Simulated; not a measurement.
# SnSe2: what the settings do to the optical spectrum

Aim: to see which settings the spectrum of SnSe2 depends on, and what each costs.

Main program and level: unnamed code; DFT, PBE, plane-wave PAW, default files, scalar-relativistic, independent-particle optical response without local fields.

**1. Set-up**

The structure is trigonal, space group P-3m1 (No. 164). Conventional cell: a = 3.811 Å, b = 3.811 Å, c = 6.136 Å, α = 90.00°, β = 90.00°, γ = 120.00°. Sn has 6 Se at 2.68 Å nearest. Se has 3 Sn at 2.68 Å nearest. Farther neighbours and most contacts between anions are not listed.

**2. Spectrum**

With the density converged, the vertical transitions are summed over the zone.

File input.yaml:

```yaml
crystal:
  lattice:
    - [3.811, 0.0, 0.0]
    - [-1.9055, 3.3004228138, 0.0]
    - [0.0, 0.0, 6.136]
  atoms:
    - { symbol: Sn, position: [0.0, 0.0, 0.0] }
    - { symbol: Se, position: [0.6666666667, 0.3333333333, 0.751] }
    - { symbol: Se, position: [0.3333333333, 0.6666666667, 0.249] }
kpoints:
  mp_grid: { grid: [7, 7, 4] }
scf:
  occupations: { method: fixed }
hamiltonian:
  xc: pbe
  pseudopotentials: { kind: paw }
output:
  optics:
    e_range: [0, 22]
    de: 0.05
    sigma: 0.2
    nscf_kmesh: { grid: [12, 12, 5] }
    bands: { spectra_wanted_up_to: 22 }
```

Launch:

```console
> dft run input.yaml --threads 4 --pin off --max-ram 8192MiB --backend cpu --events-out ev --progress --plain --runs-dir out
```

Numbers of over 12 decimals in the logs are rounded to 6 here.

Log:

```text
[...]
Crystal: 3 atoms, lattice volume = 77.178 Å³
Basis set: ecut = 420 eV, 1485 PW (Γ)
Bands: 28, of which v1, the nominal top of the filled ones, is band 23 counted from 1 (22 counted from 0)
[...]
Space group: P-3m1 (ITA 164), of the structure as read, at distance tolerance 4.3e-5 Å
k-points: 28 of 196
[...]
preconditioner: auto → Resta (q_TF=auto, 2.503 Å⁻¹)  ε∞=2.8  [insulator: Δε(μ)=0.833 eV  Ē_g=16.243 eV  n_scr=22 (ndim 8)  ℏωp=21.6 eV  f_vac=0.080  ε∞_Penn≈2.8]
[...]
SCF 1 converged in 9 iterations: F = -16963.270390 eV  dr2 = 1.03e-12
[...]
SCF converged after 9 iterations
Free energy (F): -16963.270390 eV
[...]
Fermi energy:    8.106149 eV
[...]
(head of the table of spectra)
# eps_inf(xx yy zz) = 11.713952 11.713952 11.146198
# eps_inf_bands = all
# eps_inf_summed_bands(xx yy zz) = 11.669494 11.669494 11.101696
# eps_inf_completed(xx yy zz) = 11.713952 11.713952 11.146198
# k_sum = mesh_cells
# eps2_relative_error = 0.0012
# eps_inf_relative_error = 0.0037
# f_sum_n_eff(xx yy zz) = 23.820955 23.820955 23.834117 of n_electrons = 46.000000
# f_sum_n_eff_momentum_only(xx yy zz) = 17.672715 17.672715 17.552072
# n_bands = 67
# n_bands_set_by = photon_energy
# valid_up_to_ev = 32.582277
# evaluated_top_ev = 83.800000
# all_electron_strengths = true
# band_completion = completed
# lanczos_steps = 6
# wanted_up_to_ev = 22.000000
# change_inside_cells = 0.0007 (estimated)
```

The job ended after 34 s (4 threads of Intel Xeon Platinum 8488C (Sapphire Rapids), shared host; peak memory 1.3 GiB; 2.2 min of CPU time).

This step gave:

```
electronic dielectric constant ε∞, mean over x, y and z (by symmetry where fewer were run)                                                          : 11.52
absorption onset, first axis (α over 10⁴ cm⁻¹, or the direct gap if that lies higher)                                                               : 1.237 eV
main peak of Im epsilon, first axis                                                                                                                 : 3.877 eV
centre of weight of the strongest loss peak in the window                                                                                           : 17.44 eV
photocurrent from vertical transitions in a film 500 nm thick on a perfect mirror (two passes), AM1.5G, no front reflection, all carriers collected : 39.62 mA/cm²
least direct gap on the mesh                                                                                                                        : 1.104 eV
bands summed                                                                                                                                        : 67
spectra valid up to                                                                                                                                 : 32.58 eV
program's estimate of the k-sum error in Im epsilon                                                                                                 : 0.12 %
electrons in the f-sum                                                                                                                              : 23.82
```

The Im ε by photon energy; read off at these points:

| photon energy (eV) | E ∥ x or y | E ∥ z |
| --- | --- | --- |
| 0.50 | 0 | 0 |
| 1.00 | 0.0277 | 0.163 |
| 1.50 | 2.31 | 5.97 |
| 1.90 | 4.70 | 10.0 |
| 2.00 | 5.25 | 9.82 |
| 2.50 | 6.99 | 6.63 |
| 3.00 | 6.71 | 3.94 |
| 3.50 | 16.5 | 3.33 |
| 3.90 | 18.0 | 4.71 |
| 4.00 | 17.6 | 5.17 |
| 4.50 | 15.3 | 9.31 |
| 5.00 | 16.5 | 16.5 |
| 5.10 | 15.6 | 17.1 |
| 5.50 | 10.7 | 15.3 |
| 6.00 | 8.57 | 13.6 |
| 6.50 | 5.55 | 8.34 |
| 7.00 | 4.09 | 4.72 |
| 7.50 | 2.66 | 3.32 |
| 8.00 | 3.49 | 4.09 |
| 8.50 | 5.21 | 5.69 |
| 9.00 | 3.47 | 4.61 |
| 9.50 | 2.73 | 3.56 |
| 10.00 | 2.09 | 2.71 |
| 10.50 | 1.75 | 1.73 |
| 11.00 | 1.55 | 1.46 |
| 11.50 | 1.28 | 1.37 |
| 12.00 | 1.04 | 1.25 |
| 12.50 | 0.978 | 0.970 |
| 13.00 | 0.929 | 0.767 |
| 13.50 | 0.904 | 0.716 |
| 14.00 | 0.814 | 0.607 |
| 14.50 | 0.611 | 0.510 |
| 15.00 | 0.469 | 0.412 |
| 15.50 | 0.413 | 0.370 |
| 16.00 | 0.386 | 0.398 |
| 16.50 | 0.307 | 0.344 |
| 17.00 | 0.295 | 0.319 |
| 17.50 | 0.295 | 0.308 |
| 18.00 | 0.265 | 0.279 |
| 18.50 | 0.246 | 0.242 |
| 19.00 | 0.209 | 0.215 |
| 19.50 | 0.183 | 0.190 |
| 20.00 | 0.187 | 0.181 |
| 20.50 | 0.177 | 0.177 |
| 21.00 | 0.166 | 0.163 |
| 21.50 | 0.132 | 0.136 |
| 22.00 | 0.139 | 0.138 |

**3. Sum at the mesh points, 10×10×5**

How good is the plain sum over mesh points?

input.yaml: that of step 2 with these lines changed.

```diff
@@ -21,3 +21,4 @@
     sigma: 0.2
-    nscf_kmesh: { grid: [12, 12, 5] }
+    nscf_kmesh: { grid: [10, 10, 5] }
+    kdotp_interpolation: "off"
     bands: { spectra_wanted_up_to: 22 }
```

Log:

```text
[...]
Crystal: 3 atoms, lattice volume = 77.178 Å³
Basis set: ecut = 420 eV, 1485 PW (Γ)
Bands: 28, of which v1, the nominal top of the filled ones, is band 23 counted from 1 (22 counted from 0)
[...]
k-points: 28 of 196
[...]
SCF 1 converged in 9 iterations: F = -16963.270390 eV  dr2 = 1.03e-12
[...]
SCF converged after 9 iterations
Free energy (F): -16963.270390 eV
[...]
Fermi energy:    8.106149 eV
[...]
(head of the table of spectra)
# eps_inf(xx yy zz) = 11.925367 11.925367 11.303386
# eps_inf_bands = all
# eps_inf_summed_bands(xx yy zz) = 11.880891 11.880891 11.258933
# eps_inf_completed(xx yy zz) = 11.925367 11.925367 11.303386
# k_sum = mesh_points (output.optics.kdotp_interpolation: off)
# eps_inf_relative_error = 0.0262
# f_sum_n_eff(xx yy zz) = 23.858430 23.858430 23.861563 of n_electrons = 46.000000
# f_sum_n_eff_momentum_only(xx yy zz) = 17.707710 17.707710 17.566265
# n_bands = 67
# n_bands_set_by = photon_energy
# valid_up_to_ev = 32.608202
# evaluated_top_ev = 83.550000
# all_electron_strengths = true
# band_completion = completed
# lanczos_steps = 6
# wanted_up_to_ev = 22.000000
```

Elapsed: 5.2 s, on 4 threads; peak memory 0.68 GiB.

Numbers from this step:

```
electronic dielectric constant ε∞, mean over x, y and z (by symmetry where fewer were run) : 11.72
centre of weight of the strongest loss peak in the window                                  : 17.45 eV
spectra valid up to                                                                        : 32.61 eV
electrons in the f-sum                                                                     : 23.86
```

The sum runs over mesh points 0.20 Å⁻¹ apart with no interpolation, so peaks are partly noise of the mesh and static values carry its error.

The Im ε, E ∥ x or y has structure finer than the step of the table below, so its rows give means over 0.5 eV, whole bins alone (the curve runs from 0 to 22 eV). Peaks (eV: height): base run 3.90: 18.0, 8.45: 5.23; sum at the mesh points, 10×10×5 3.50: 18.2, 4.45: 17.8, 5.05: 16.9, 8.45: 5.69.

The runs together, line E ∥ x or y. Table of Im ε, E ∥ x or y by photon energy; means over each step:

| photon energy (eV) | base run | sum at the mesh points, 10×10×5 |
| --- | --- | --- |
| 0.5 | 0 | 0 |
| 1.0 | 0.125 | 0.229 |
| 1.5 | 2.27 | 2.82 |
| 2.0 | 5.22 | 5.67 |
| 2.5 | 6.73 | 6.26 |
| 3.0 | 7.71 | 8.32 |
| 3.5 | 16.0 | 17.3 |
| 4.0 | 17.4 | 14.9 |
| 4.5 | 15.6 | 16.1 |
| 5.0 | 15.8 | 15.9 |
| 5.5 | 11.2 | 11.9 |
| 6.0 | 8.54 | 8.32 |
| 6.5 | 5.62 | 5.48 |
| 7.0 | 4.15 | 3.85 |
| 7.5 | 2.77 | 3.07 |
| 8.0 | 3.53 | 3.43 |
| 8.5 | 4.87 | 4.97 |
| 9.0 | 3.53 | 3.37 |
| 9.5 | 2.74 | 2.98 |
| 10.0 | 2.11 | 1.92 |
| 10.5 | 1.75 | 1.78 |
| 11.0 | 1.55 | 1.60 |
| 11.5 | 1.28 | 1.22 |
| 12.0 | 1.05 | 1.09 |
| 12.5 | 0.971 | 0.986 |
| 13.0 | 0.935 | 0.913 |
| 13.5 | 0.904 | 0.876 |
| 14.0 | 0.807 | 0.859 |
| 14.5 | 0.615 | 0.574 |
| 15.0 | 0.475 | 0.488 |
| 15.5 | 0.416 | 0.423 |
| 16.0 | 0.378 | 0.357 |
| 16.5 | 0.312 | 0.326 |
| 17.0 | 0.297 | 0.304 |
| 17.5 | 0.294 | 0.295 |
| 18.0 | 0.266 | 0.243 |
| 18.5 | 0.245 | 0.257 |
| 19.0 | 0.209 | 0.213 |
| 19.5 | 0.184 | 0.181 |
| 20.0 | 0.185 | 0.186 |
| 20.5 | 0.178 | 0.179 |
| 21.0 | 0.164 | 0.163 |
| 21.5 | 0.135 | 0.134 |

ε∞ goes from 11.5 to 11.7, the least direct gap stays at 1.10 eV and the centre of weight of the strongest loss peak stays at 17.4 eV, in 15 % of the base run's time.

**4. Norm-conserving files**

Norm-conserving potentials need a higher cutoff and treat the core region otherwise than PAW, so they check the potentials.

This step: DFT, PBE, plane waves, norm-conserving files, scalar-relativistic, independent-particle optical response without local fields.

input.yaml, the sections that differ from step 3:

```yaml
hamiltonian:
  xc: pbe
  pseudopotentials: { kind: nc }
output:
  optics:
    e_range: [0, 22]
    de: 0.05
    sigma: 0.2
    nscf_kmesh: { grid: [12, 12, 5] }
    bands: { spectra_wanted_up_to: 22 }
# crystal, kpoints, scf: as in step 3
```

Log:

```text
[...]
Crystal: 3 atoms, lattice volume = 77.178 Å³
Basis set: ecut = 1170.089609 eV, 7055 PW (Γ)
Bands: 28, of which v1, the nominal top of the filled ones, is band 23 counted from 1 (22 counted from 0)
[...]
k-points: 28 of 196
[...]
SCF 1 converged in 8 iterations: F = -8806.860072 eV  dr2 = 4.18e-8
[...]
SCF converged after 8 iterations
Free energy (F): -8806.860072 eV
[...]
Fermi energy:    8.534297 eV
[...]
(head of the table of spectra)
# eps_inf(xx yy zz) = 11.724755 11.724755 11.206799
# eps_inf_bands = all
# eps_inf_summed_bands(xx yy zz) = 11.659327 11.659327 11.141482
# eps_inf_completed(xx yy zz) = 11.724755 11.724755 11.206799
# k_sum = mesh_cells
# eps2_relative_error = 0.0012
# eps_inf_relative_error = 0.0037
# f_sum_n_eff(xx yy zz) = 26.065596 26.065596 26.089033 of n_electrons = 46.000000
# f_sum_n_eff_momentum_only(xx yy zz) = 24.623923 24.623923 24.609946
# n_bands = 68
# n_bands_set_by = photon_energy
# valid_up_to_ev = 33.153347
# evaluated_top_ev = 84.250000
# band_completion = completed
# lanczos_steps = 10
# wanted_up_to_ev = 22.000000
# change_inside_cells = 0.0007 (estimated)
```

Wall time 63 s (4 threads); peak memory 2.4 GiB.

This step gave:

- electronic dielectric constant ε∞, mean over x, y and z (by symmetry where fewer were run): 11.55
- absorption onset, first axis (α over 10⁴ cm⁻¹, or the direct gap if that lies higher): 1.233 eV
- main peak of Im epsilon, first axis: 3.875 eV
- centre of weight of the strongest loss peak in the window: 17.14 eV
- photocurrent from vertical transitions in a film 500 nm thick on a perfect mirror (two passes), AM1.5G, no front reflection, all carriers collected: 39.80 mA/cm²
- least direct gap on the mesh: 1.082 eV
- bands summed: 68
- spectra valid up to: 33.15 eV
- electrons in the f-sum: 26.07

The runs together, line E ∥ x or y. Im ε, E ∥ x or y against photon energy; read off at these points:

| photon energy (eV) | base run | norm-conserving files |
| --- | --- | --- |
| 0.0 | 0 | 0 |
| 1.0 | 0.0277 | 0.0294 |
| 2.0 | 5.25 | 5.33 |
| 3.0 | 6.71 | 6.77 |
| 4.0 | 17.6 | 17.5 |
| 5.0 | 16.5 | 16.4 |
| 6.0 | 8.57 | 8.44 |
| 7.0 | 4.09 | 4.01 |
| 8.0 | 3.49 | 3.46 |
| 8.4 | 5.15 | 5.10 |
| 9.0 | 3.47 | 3.42 |
| 10.0 | 2.09 | 2.05 |
| 11.0 | 1.55 | 1.52 |
| 12.0 | 1.04 | 1.01 |
| 13.0 | 0.929 | 0.898 |
| 14.0 | 0.814 | 0.791 |
| 15.0 | 0.469 | 0.450 |
| 16.0 | 0.386 | 0.370 |
| 17.0 | 0.295 | 0.280 |
| 18.0 | 0.265 | 0.252 |
| 19.0 | 0.209 | 0.196 |
| 20.0 | 0.187 | 0.173 |
| 21.0 | 0.166 | 0.152 |
| 22.0 | 0.139 | 0.127 |

ε∞ goes from 11.5 to 11.6, the least direct gap goes from 1.10 to 1.08 eV, the onset goes from 1.24 to 1.23 eV and the main peak stays at 3.88 eV, at 1.8 times the base run's time.

**5. All-electron LAPW**

An all-electron basis checks the pseudopotential approximation; it sums at mesh points, without interpolation.

This step: DFT, PBE, all-electron LAPW, scalar-relativistic, independent-particle optical response without local fields.

input.yaml: that of step 4 with these lines changed.

```diff
@@ -15,3 +15,3 @@
   xc: pbe
-  pseudopotentials: { kind: nc }
+  pseudopotentials: { kind: all_electron, lapw: {} }
 output:
```

Log:

```text
[...]
Crystal: 3 atoms, lattice volume = 77.178 Å³
Basis set: ecut = 303.851100 eV, 941 PW (Γ), exchange–correlation at level 2
Bands: 42, of which v1, the nominal top of the filled ones, is band 35 counted from 1 (34 counted from 0)
[...]
k-points: 28 of 196
[...]
SCF 1 converged in 12 iterations: F = -300341.669279 eV  dr2 = 8.58e-12
[...]
SCF converged after 12 iterations
Free energy (F): -300341.669279 eV
[...]
Fermi energy:    9.517283 eV
[...]
(head of the table of spectra)
# eps_inf(xx yy zz) = 11.769143 11.769143 11.213120
# eps_inf_bands = summed_not_served
# eps_inf_summed_bands(xx yy zz) = 11.769143 11.769143 11.213120
# eps_inf_relative_error = 0.0142
# f_sum_n_eff(xx yy zz) = 26.490904 26.490904 26.394558 of n_electrons = 70.000000
# n_bands = 87
# n_bands_set_by = photon_energy
# valid_up_to_ev = 36.892965
# evaluated_top_ev = 247.500000
```

Run time: 22 s. Hardware: 4 threads; peak memory 0.92 GiB.

Read-outs, printed or worked out from the files:

```
electronic dielectric constant ε∞, mean over x, y and z (by symmetry where fewer were run) : 11.58
centre of weight of the strongest loss peak in the window                                  : 17.69 eV
least direct gap on the mesh                                                               : 1.108 eV
bands summed                                                                               : 87
spectra valid up to                                                                        : 36.89 eV
electrons in the f-sum                                                                     : 26.49
```

The sum runs over mesh points 0.20 Å⁻¹ apart with no interpolation, so peaks are partly noise of the mesh and static values carry its error.

The Im ε, E ∥ x or y has structure finer than the step of the table below, so its rows give means over 1 eV, whole bins alone (the curve runs from 0 to 22 eV). Peaks (eV: height): base run 3.9: 18.0, 8.4: 5.23; all-electron LAPW 3.5: 17.6, 4.2: 19.9, 4.9: 18.9, 8.4: 5.17.

The runs together, line E ∥ x or y. Im ε, E ∥ x or y against photon energy; means over each step:

| photon energy (eV) | base run | all-electron LAPW |
| --- | --- | --- |
| 1 | 0.432 | 0.522 |
| 2 | 5.09 | 5.04 |
| 3 | 9.31 | 9.77 |
| 4 | 16.8 | 16.6 |
| 5 | 14.7 | 14.8 |
| 6 | 8.37 | 8.13 |
| 7 | 4.16 | 4.35 |
| 8 | 3.68 | 3.59 |
| 9 | 3.68 | 3.70 |
| 10 | 2.14 | 2.13 |
| 11 | 1.54 | 1.53 |
| 12 | 1.07 | 1.08 |
| 13 | 0.940 | 0.930 |
| 14 | 0.790 | 0.788 |
| 15 | 0.487 | 0.484 |
| 16 | 0.369 | 0.369 |
| 17 | 0.298 | 0.301 |
| 18 | 0.268 | 0.259 |
| 19 | 0.211 | 0.222 |
| 20 | 0.182 | 0.180 |
| 21 | 0.161 | 0.159 |

ε∞ goes from 11.5 to 11.6, the least direct gap goes from 1.10 to 1.11 eV and the centre of weight of the strongest loss peak goes from 17.4 to 17.7 eV, in 66 % of the base run's time. This run lacks the estimate for the higher bands; the summed bands alone gave 11.5 in the other. Part of this change is the error of a sum at mesh points without interpolation, not the method.

**6. Runs side by side**

Times are for 4 threads of Intel Xeon Platinum 8488C (Sapphire Rapids), shared host. Results by setting:

| no. | run | electronic dielectric constant ε∞, mean over x, y and z (by symmetry where fewer were run) | centre of weight of the strongest loss peak in the window (eV) | least direct gap on the mesh (eV) | time | memory (GiB) |
| --- | --- | --- | --- | --- | --- | --- |
| 1 | spectrum | 11.52 | 17.44 | 1.104 | 34 s | 1.3 |
| 2 | sum at the mesh points, 10×10×5 (k not converged) | 11.72 | 17.45 | 1.104 | 5.2 s | 0.68 |
| 3 | norm-conserving files | 11.55 | 17.14 | 1.082 | 63 s | 2.4 |
| 4 | all-electron LAPW (k not converged) | 11.58 | 17.69 | 1.108 | 22 s | 0.92 |

**7. What came out**

```
electronic dielectric constant ε∞, mean over x, y and z (by symmetry where fewer were run) (independent particles)                                  : 11.5
absorption onset, first axis (α over 10⁴ cm⁻¹, or the direct gap if that lies higher)                                                               : 1.24 eV
main peak of Im epsilon, first axis                                                                                                                 : 3.88 eV
centre of weight of the strongest loss peak in the window, first axis                                                                               : 17.4 eV
photocurrent from vertical transitions in a film 500 nm thick on a perfect mirror (two passes), AM1.5G, no front reflection, all carriers collected : 39.6 mA/cm²
```

ε∞ moves most in “sum at the mesh points, 10×10×5” (+2 %). It changes by under 1 % in “all-electron LAPW” and “norm-conserving files”. The absorption coefficient passes 10⁴ cm⁻¹ at 1.24 eV, in the infrared, so it absorbs across the visible. Across the runs of step 6 the electronic dielectric constant ε∞, mean over x, y and z (by symmetry where fewer were run) runs from 11.52 (spectrum) to 11.72 (sum at the mesh points, 10×10×5 (k not converged)), while the wall time spans a factor of 12. Excitons and phonon-assisted transitions are missing, and so are local fields; PBE gaps are as a rule too small, which pulls the onset down and ε∞ up. In the base run ε includes the program's bounded estimate of what the bands above those summed add. Spin-orbit coupling is left out although heavy atoms are present.

[Logs are printed without paths, hosts, clocks, repeated set-up lines and the standing remarks that a program may print on its own settings, such as how far it seeks lower states.]

[Hosts, paths, dates, database ids (printed as entryN), source tags and the programs' standing remarks are cut or masked in the printed files.]
